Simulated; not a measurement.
## Magnetic state of EuZn2As2 from several starts

Does EuZn2As2 prefer parallel or opposed moments?

Program: an electronic-structure code. Level of theory: PBE with U = 3.6 eV on Eu f; plane-wave spin-polarised DFT, collinear, default PAW files, self-consistent single point. Results are calculated unless marked as measured.

**Measured values to reproduce.**

“Canted antiferromagnetic order in EuZn2As2 single crystals” (2022, pmc:9427830) reports for EuZn2As2, trigonal, by VSM magnetization (single crystal from Sn flux, 2 K): moment (saturation moment per Eu) 7 μB [field-saturated moment, given as a rounded value matching the Eu2+ expectation].

### Step 1. Starting point

Symmetry: P-3m1, No. 164, trigonal system. The conventional cell has a = 4.207 Å, b = 4.207 Å, c = 7.088 Å, α = 90.00°, β = 90.00°, γ = 120.00°. Eu has 6 As at 3.08 Å nearest. Nearest to Zn lie 4 As at 2.53 to 2.59 Å. Nearest to As lie 4 Zn at 2.53 to 2.59 Å and 3 Eu at 3.08 Å. Farther neighbours are not listed.

### Step 2. Start 1: ferro +

The first start has every moment pointing the same way.

File input.yaml:

```yaml
crystal:
  lattice:
    - [4.2070070711, 0.0, 0.0]
    - [-2.1035035355, 3.6433749974, 0.0]
    - [0.0, 0.0, 7.0875974526]
  atoms:
    - { symbol: Eu, position: [0.0, 0.0, 0.0], spin: 7.0 }
    - { symbol: Zn, position: [0.66666667, 0.33333333, 0.36750673] }
    - { symbol: Zn, position: [0.33333333, 0.66666667, 0.63249327] }
    - { symbol: As, position: [0.66666667, 0.33333333, 0.73305313] }
    - { symbol: As, position: [0.33333333, 0.66666667, 0.26694687] }
magnetization:
  spin_polarized: true
kpoints:
  mp_grid: { grid: [10, 10, 6] }
hamiltonian:
  xc: pbe
  hubbard:
    sites: [{ species: Eu, l: f, u_eff: 3.6 }]
    projectors: ortho-atomic
scf:
  occupations: { method: fermi_dirac, width: 0.15 }
  lower_state_search: "off"
checkpoint:
  write: ground.run
  compress: false
  write_wavefunctions: false
  write_every: 100000
```

The run is started by

```bash
$ dft run input.yaml --threads 4 --pin off --max-ram 8192MiB --backend cpu --events-out ev --progress --plain --runs-dir out
```

Numbers of over 12 decimals in the logs are rounded to 6 here.

The program printed:

```text
band count auto-derived: 48, from the close of a first SCF at 47 (N_el = 71.0; filled up to band 36; 47 by the electrons, moments and atoms)
Engine: dft, aarch64-unknown-linux-gnu
Pseudopotentials: kind: paw
Pseudopotential: Eu, paw, valence charge 17, recommended cutoff 420 eV (normal), Eu.paw
Pseudopotential: Zn, paw, valence charge 12, recommended cutoff 420 eV (normal), Zn.paw
Pseudopotential: As, paw, valence charge 15, recommended cutoff 420 eV (normal), As.paw
Functional definition: PBE
  parameter kappa = 0.804
  parameter beta = 0.066725
  exchange = pbe_x(kappa = kappa, mu = beta*pi^2/3)
  correlation = pbe_c(beta = beta)
Crystal: 5 atoms, lattice volume = 108.637 Å³
Basis set: ecut = 420 eV, 2081 PW (Γ)
Bands: 47, of which v1, the nominal top of the filled ones, is band 36 counted from 1 (35 counted from 0)
Symmetry: 12 space group operations
Space group: P-3m1 (ITA 164), of the structure as read, at distance tolerance 4.8e-5 Å
Magnetic group: BNS 164.85 (UNI 1315), of the structure as read, at distance tolerance 4.8e-5 Å
k-points: 72 of 600
Non-local potential: Eu, projectors of the file, l = 0: 3, l = 1: 2, l = 2: 2, l = 3: 3
Non-local potential: Zn, projectors of the file, l = 0: 2, l = 1: 2, l = 2: 3, l = 3: 1
Non-local potential: As, projectors of the file, l = 0: 2, l = 1: 2, l = 2: 3, l = 3: 1
PAW form: soft (Blöchl's): semilocal exchange-correlation on the pseudo side does not see the compensation charge
PAW one-centre angular grid: Eu, 590 points (default); XC on 64 Gauss nodes
PAW one-centre angular grid: Zn, 590 points (default); XC on 64 Gauss nodes
PAW one-centre angular grid: As, 590 points (default); XC on 64 Gauss nodes
Initial density: superposition of atomic densities (chi_scale 0.1, normalization cell)
Starting moments: Σ|m| = 7 μB on 1 of 5 sites
Initial wavefunctions: pseudopotential atomic-orbital guess
Functional: x = pbe(κ = 0.804, μ = 0.219515), c = pbe(β = 0.066725)
SCF iter   1: F=—  HF=-25119.415542 eV  |F-HF|=—  |Δ(HF+E_count)|=         —  Δρ=1.99e-1 (↑1.99e-1 ↓1.49e-1)  dr2=8.49e0  dr2_m=2.96e1  M=7.035 μB ∫|m|=7.612 μB  β_m=1.00  ethr=3.10e-3  ⟨swp⟩=6.0  Hψ=26627  notcnv=0
preconditioner: auto → Kerker (q_TF=auto, 2.542 Å⁻¹)  [metal: Δε(μ)=0.074 eV  Ē_g=9.926 eV  σ=0.150 eV  W_gap=0.12  n_scr=34 (ndim 8)  ℏωp=24.9 eV  f_vac=0.010  D(μ)=0.32/eV (n_scr^D=0)]
spin=Collinear: Kerker preconditioning applied to the charge; magnetization (m = ρ↑ − ρ↓) channel mixes plain (no charge-response kernel on spin).
SCF iter   2: F=—  HF=-25111.772593 eV  |F-HF|=—  |Δ(HF+E_count)|=    7.64e0  Δρ=3.87e-2 (↑3.87e-2 ↓2.01e-2)  dr2=3.43e0  dr2_m=6.22e-1  M=7.004 μB ∫|m|=7.360 μB  β_m=1.00  ethr=3.10e-3  ⟨swp⟩=3.5  Hψ=18981  notcnv=0  defer=18
SCF iter   3: F=—  HF=-25113.787189 eV  |F-HF|=—  |Δ(HF+E_count)|=    2.01e0  Δρ=9.26e-3 (↑9.26e-3 ↓7.79e-3)  dr2=9.68e-1  dr2_m=3.98e-3  M=6.997 μB ∫|m|=7.247 μB  β_m=1.00  ethr=3.10e-3  ⟨swp⟩=3.6  Hψ=15267  notcnv=0  defer=144
SCF iter   4: F=—  HF=-25116.427797 eV  |F-HF|=—  |Δ(HF+E_count)|=    2.64e0  Δρ=7.52e-3 (↑7.52e-3 ↓3.43e-3)  dr2=7.53e-2  dr2_m=1.54e-2  M=6.986 μB ∫|m|=7.194 μB  β_m=0.30  ethr=1.36e-3  ⟨swp⟩=3.6  Hψ=16583  notcnv=0  defer=298
SCF iter   5: F=—  HF=-25118.605910 eV  |F-HF|=—  |Δ(HF+E_count)|=    2.18e0  Δρ=4.76e-3 (↑2.04e-3 ↓4.76e-3)  dr2=5.32e-2  dr2_m=5.56e-3  M=6.992 μB ∫|m|=7.199 μB  β_m=1.00  ethr=1.06e-4  ⟨swp⟩=2.5  Hψ=14999  notcnv=0  defer=323
SCF iter   6: F=—  HF=-25119.312762 eV  |F-HF|=—  |Δ(HF+E_count)|=   7.07e-1  Δρ=3.18e-3 (↑3.18e-3 ↓2.40e-3)  dr2=2.46e-2  dr2_m=3.74e-3  M=6.987 μB ∫|m|=7.177 μB  β_m=0.30  ethr=7.50e-5  ⟨swp⟩=2.7  Hψ=13036  notcnv=0  defer=323
SCF iter   7: F=—  HF=-25119.733827 eV  |F-HF|=—  |Δ(HF+E_count)|=   4.21e-1  Δρ=6.22e-3 (↑6.22e-3 ↓1.51e-3)  dr2=2.97e-2  dr2_m=1.36e-2  M=6.976 μB ∫|m|=7.146 μB  β_m=0.30  ethr=3.46e-5  ⟨swp⟩=2.6  Hψ=14181  notcnv=0  defer=350
SCF iter   8: F=—  HF=-25119.871046 eV  |F-HF|=—  |Δ(HF+E_count)|=   1.37e-1  Δρ=1.63e-3 (↑1.44e-3 ↓1.63e-3)  dr2=3.22e-3  dr2_m=1.36e-3  M=6.985 μB ∫|m|=7.169 μB  β_m=1.00  ethr=3.46e-5  ⟨swp⟩=2.3  Hψ=10697  notcnv=0  defer=359
SCF iter   9: F=—  HF=-25119.948832 eV  |F-HF|=—  |Δ(HF+E_count)|=   7.78e-2  Δρ=1.98e-3 (↑1.98e-3 ↓7.01e-4)  dr2=4.33e-3  dr2_m=1.21e-3  M=6.982 μB ∫|m|=7.162 μB  β_m=0.30  ethr=4.54e-6  ⟨swp⟩=2.4  Hψ=14036  notcnv=0  defer=363
SCF iter  10: F=—  HF=-25119.979483 eV  |F-HF|=—  |Δ(HF+E_count)|=   3.07e-2  Δρ=7.46e-4 (↑7.46e-4 ↓4.86e-4)  dr2=5.01e-4  dr2_m=2.56e-4  M=6.985 μB ∫|m|=7.169 μB  β_m=1.00  ethr=4.54e-6  ⟨swp⟩=2.2  Hψ=11005  notcnv=0  defer=362
[...]
spin-set hold released at iteration 12 (settled: charge residual and site-moment steps within their bounds): the magnetisation degrees of freedom join the quasi-Newton model from the next iteration; the mixer history was flushed
[...]
SCF iter  14: F=—  HF=-25120.011137 eV  |F-HF|=—  |Δ(HF+E_count)|=   3.88e-3  Δρ=7.71e-5 (↑4.07e-5 ↓7.71e-5)  dr2=5.62e-6  dr2_m=2.19e-6  M=6.986 μB ∫|m|=7.171 μB  β_m=0.65  ethr=2.38e-8  ⟨swp⟩=3.4  Hψ=15397  notcnv=0  defer=357
SCF iter  15: F=—  HF=-25120.011147 eV  |F-HF|=—  |Δ(HF+E_count)|=   1.03e-5  Δρ=1.48e-4 (↑1.48e-4 ↓3.46e-5)  dr2=1.68e-5  dr2_m=7.63e-6  M=6.985 μB ∫|m|=7.170 μB  β_m=0.61  ethr=7.91e-9  ⟨swp⟩=2.1  Hψ=11605  notcnv=0  defer=357
SCF iter  16: F=—  HF=-25120.011145 eV  |F-HF|=—  |Δ(HF+E_count)|=   2.85e-6  Δρ=5.13e-5 (↑5.13e-5 ↓1.71e-5)  dr2=2.50e-6  dr2_m=9.80e-7  M=6.986 μB ∫|m|=7.170 μB  β_m=0.80  ethr=7.91e-9  ⟨swp⟩=2.0  Hψ=9481  notcnv=0  defer=357
SCF iter  17: F=—  HF=-25120.011144 eV  |F-HF|=—  |Δ(HF+E_count)|=   1.19e-7  Δρ=1.43e-5 (↑1.43e-5 ↓7.21e-6)  dr2=3.54e-7  dr2_m=6.54e-8  M=6.986 μB ∫|m|=7.170 μB  β_m=0.68  ethr=3.53e-9  ⟨swp⟩=2.0  Hψ=11475  notcnv=0  defer=357
SCF iter  18: F=—  HF=-25120.011144 eV  |F-HF|=—  |Δ(HF+E_count)|=   9.45e-8  Δρ=3.71e-6 (↑3.71e-6 ↓3.52e-6)  dr2=1.02e-7  dr2_m=7.95e-10  M=6.986 μB ∫|m|=7.170 μB  β_m=0.84  ethr=4.99e-10  ⟨swp⟩=2.2  Hψ=11505  notcnv=0  defer=357
SCF iter  19: F=-25120.011144 eV  HF=-25120.011144 eV  |F-HF|=7.78e-8  |Δ(HF+E_count)|=   6.95e-8  Δρ=4.08e-6 (↑4.08e-6 ↓3.93e-6)  dr2=6.62e-8  dr2_m=4.37e-10  M=6.986 μB ∫|m|=7.170 μB  ethr=1.41e-10  ⟨swp⟩=7.9  Hψ=23734  notcnv=0
SCF 1, on 47 bands, converged in 19 iterations: F = -25120.011144 eV; the run's SCF on all bands comes behind
  greatest PAW one-centre occupation: 1.000 electrons in one spin orbital (limit 2), on the Eu atom at site 0 (counted from 0), in its partial waves of l = 0
The result of the SCF on 47 bands, without forces or a stress, told ahead of the SCF on all bands, whose result is the run's:
SCF converged after 19 iterations
Magnetization: 6.9856 μB (38.9928 up, 32.0072 down)
Absolute magnetization: 7.1699 μB (∫|ρ↑−ρ↓|, with the PAW one-centre terms)
Spin contamination: 0.0315 ħ² per cell (⟨S²⟩ above its minimum at these occupations)
Per-site moments (μB) at R_I (Å): [(6.863052, 1.270028), (-0.00432622, 1.044172), (-0.00432622, 1.044172), (-0.027002, 1.044172), (-0.027002, 1.044172)]
Free energy (F): -25120.011144 eV
Harris-Foulkes:  -25120.011144 eV  (|F-HF|=7.78e-8)
Internal energy: -25119.978567 eV  (E = F + TS)
E sigma→0 (E₀):  -25119.994856 eV
Entropy (-TS):   -0.032577 eV (-6.515 meV/atom)
Fermi energy:    10.773499 eV
--- Per-component energies (eV) ---
  E_band       = -373.198659
  E_kinetic    = 822.201944
  E_local      = -8776.020323  (includes V_loc(G=0)·N_el)
  E_nonlocal   = 362.645444
  E_hartree    = 4125.330246
  E_xc         = -611.718075
  E_vxc        = -467.680123  (∫ρ·V_xc dr)
  E_hubbard    = 0.170571  (on-site DFT+U / exact-exchange correction)
  E_vhub       = -12.140005  (the Hubbard potential's part of the band-sum identity)
  E_paw        = -13715.240637  (= ΣΔE_a)
  E_vpaw       = -552.882053  (= ΣTr[D̂ρ^β])
  E_aug_tail   = -0.000645  (compensation charges beyond the density's cutoff)
  E_ewald      = -7327.347093
  E_smearing   = -0.032577  (= −TS)
  E_closure    = 0.000000  (closes the sum)
  Σ components = -25120.011144   (vs F -25120.011144, Δ=0.00e0)
--- Band table (eV; the first three rows and the last of 144) ---
  k-point 0 ↑: bands = [... 32 lower, 9.5767, 9.6631, 9.6631, 9.7402, 10.6462, 10.8615, 10.8615, 11.1357, ... 7 higher]
  k-point 1 ↑: bands = [... 32 lower, 9.5667, 9.6643, 9.6643, 9.7402, 10.1155, 10.6929, 10.6929, 10.8815, ... 7 higher]
  k-point 2 ↑: bands = [... 32 lower, 9.5505, 9.6664, 9.6664, 9.7402, 9.7911, 10.3802, 10.3802, 10.7604, ... 7 higher]
  k-point 71 ↓: bands = [... 32 lower, 12.5522, 12.6783, 14.6202, 14.9133, 14.9991, 15.4333, 16.2391, 16.6887, ... 7 higher]
Bands: 48, of which v1, the nominal top of the filled ones, is band 36 counted from 1 (35 counted from 0)
Initial density: handed on by an earlier stage of this run
Starting moments: Σ|m| = 7 μB on 1 of 5 sites; this step starts from the density that it was given
iter 1 solved again at ethr=2.04e-7 eV; its pass at ethr=3.10e-3 eV (dr2=1.45e-4 eV) is discarded
SCF iter   1: F=—  HF=-25120.011144 eV  |F-HF|=—  |Δ(HF+E_count)|=         —  Δρ=4.03e-6 (↑4.03e-6 ↓3.94e-6)  dr2=6.74e-8  dr2_m=3.57e-10  M=6.986 μB ∫|m|=7.170 μB  β_m=0.30  ethr=2.04e-7  ⟨swp⟩=3.5  Hψ=46306  notcnv=0
eigensolver tolerance schedule: the retry pair's looser diagonalisation over-reported the residual by 2149.46 of it (diagonalisation noise at 0.16 of the residual, at the tolerance the schedule requests for it); recorded, not acted on — ethr = c·dr2/N_el stays at c = 1.0e-1
preconditioner: auto → Kerker (q_TF=auto, 2.542 Å⁻¹)  [metal: Δε(μ)=0.018 eV  Ē_g=11.770 eV  σ=0.150 eV  W_gap=0.03  n_scr=34 (ndim 8)  ℏωp=24.9 eV  f_vac=0.028  D(μ)=0.33/eV (n_scr^D=0)]
spin=Collinear: Kerker preconditioning applied to the charge; magnetization (m = ρ↑ − ρ↓) channel mixes plain (no charge-response kernel on spin).
SCF iter   2: F=—  HF=-25120.011144 eV  |F-HF|=—  |Δ(HF+E_count)|=   7.98e-8  Δρ=1.55e-6 (↑1.50e-6 ↓1.55e-6)  dr2=2.85e-8  dr2_m=2.37e-11  M=6.986 μB ∫|m|=7.170 μB  β_m=0.35  ethr=9.49e-11  ⟨swp⟩=7.2  Hψ=27123  notcnv=0
SCF iter   3: F=-25120.011144 eV  HF=-25120.011144 eV  |F-HF|=7.28e-12  |Δ(HF+E_count)|=   2.54e-9  Δρ=1.18e-6 (↑1.13e-6 ↓1.18e-6)  dr2=1.96e-8  dr2_m=1.86e-11  M=6.986 μB ∫|m|=7.170 μB  ethr=4.02e-11  ⟨swp⟩=1.4  Hψ=14801  notcnv=0
SCF 2 converged in 3 iterations: F = -25120.011144 eV  dr2 = 1.96e-8
SCF converged after 22 iterations (19 of them on 47 bands)
Magnetization: 6.9856 μB (38.9928 up, 32.0072 down)
Absolute magnetization: 7.1699 μB (∫|ρ↑−ρ↓|, with the PAW one-centre terms)
Spin contamination: 0.0315 ħ² per cell (⟨S²⟩ above its minimum at these occupations)
Per-site moments (μB) at R_I (Å): [(6.863056, 1.270028), (-0.00432612, 1.044172), (-0.00432612, 1.044172), (-0.027002, 1.044172), (-0.027002, 1.044172)]
Free energy (F): -25120.011144 eV
Harris-Foulkes:  -25120.011144 eV  (|F-HF|=7.28e-12)
Internal energy: -25119.978568 eV  (E = F + TS)
E sigma→0 (E₀):  -25119.994856 eV
Entropy (-TS):   -0.032576 eV (-6.515 meV/atom)
Fermi energy:    10.773468 eV
--- Per-component energies (eV) ---
  E_band       = -373.206773
  E_kinetic    = 822.200825
  E_local      = -8776.034578  (includes V_loc(G=0)·N_el)
  E_nonlocal   = 362.646390
  E_hartree    = 4125.342099
  E_xc         = -611.717592
  E_vxc        = -467.679446  (∫ρ·V_xc dr)
  E_hubbard    = 0.170565  (on-site DFT+U / exact-exchange correction)
  E_vhub       = -12.140007  (the Hubbard potential's part of the band-sum identity)
  E_paw        = -13715.238541  (= ΣΔE_a)
  E_vpaw       = -552.884467  (= ΣTr[D̂ρ^β])
  E_aug_tail   = -0.000645  (compensation charges beyond the density's cutoff)
  E_ewald      = -7327.347093
  E_smearing   = -0.032576  (= −TS)
  E_closure    = -0.000000  (closes the sum)
  Σ components = -25120.011144   (vs F -25120.011144, Δ=0.00e0)
--- Band table (eV; the first three rows and the last of 144) ---
  k-point 0 ↑: bands = [... 32 lower, 9.5766, 9.6631, 9.6631, 9.7402, 10.6462, 10.8615, 10.8615, 11.1357, ... 8 higher]
  k-point 1 ↑: bands = [... 32 lower, 9.5667, 9.6642, 9.6642, 9.7402, 10.1155, 10.6928, 10.6928, 10.8814, ... 8 higher]
  k-point 2 ↑: bands = [... 32 lower, 9.5505, 9.6663, 9.6663, 9.7402, 9.7911, 10.3802, 10.3802, 10.7604, ... 8 higher]
  k-point 71 ↓: bands = [... 32 lower, 12.5521, 12.6783, 14.6202, 14.9133, 14.9991, 15.4333, 16.2391, 16.6887, ... 8 higher]
Occupation matrices written to <dir>
```

Run time: 27 s. Hardware: 4 threads of Arm Neoverse V2, shared host; peak memory 0.93 GiB; 1.7 min of CPU time.

Site moment by atom:

```csv
atom,site moment (μB)
Eu1,6.86
Zn2,0.00
Zn3,0.00
As4,-0.03
As5,-0.03
```

The run ends ferromagnetic, with moments up to 6.86 μB.

(Part 1 of 2 ends here.)

[Logs and program files are shortened in this print: banners, set-up blocks, solver, clock and traceback lines can be left out without a mark of their own.]

[Logs are printed without paths, hosts, clocks, repeated set-up lines and the standing remarks that a program may print on its own settings, such as how far it seeks lower states.]

[Hosts, paths, dates, database ids (printed as entryN), source tags and the programs' standing remarks are cut or masked in the printed files.]

[Where a cell is said to come from a database of computed structures, the database is the Materials Project.]
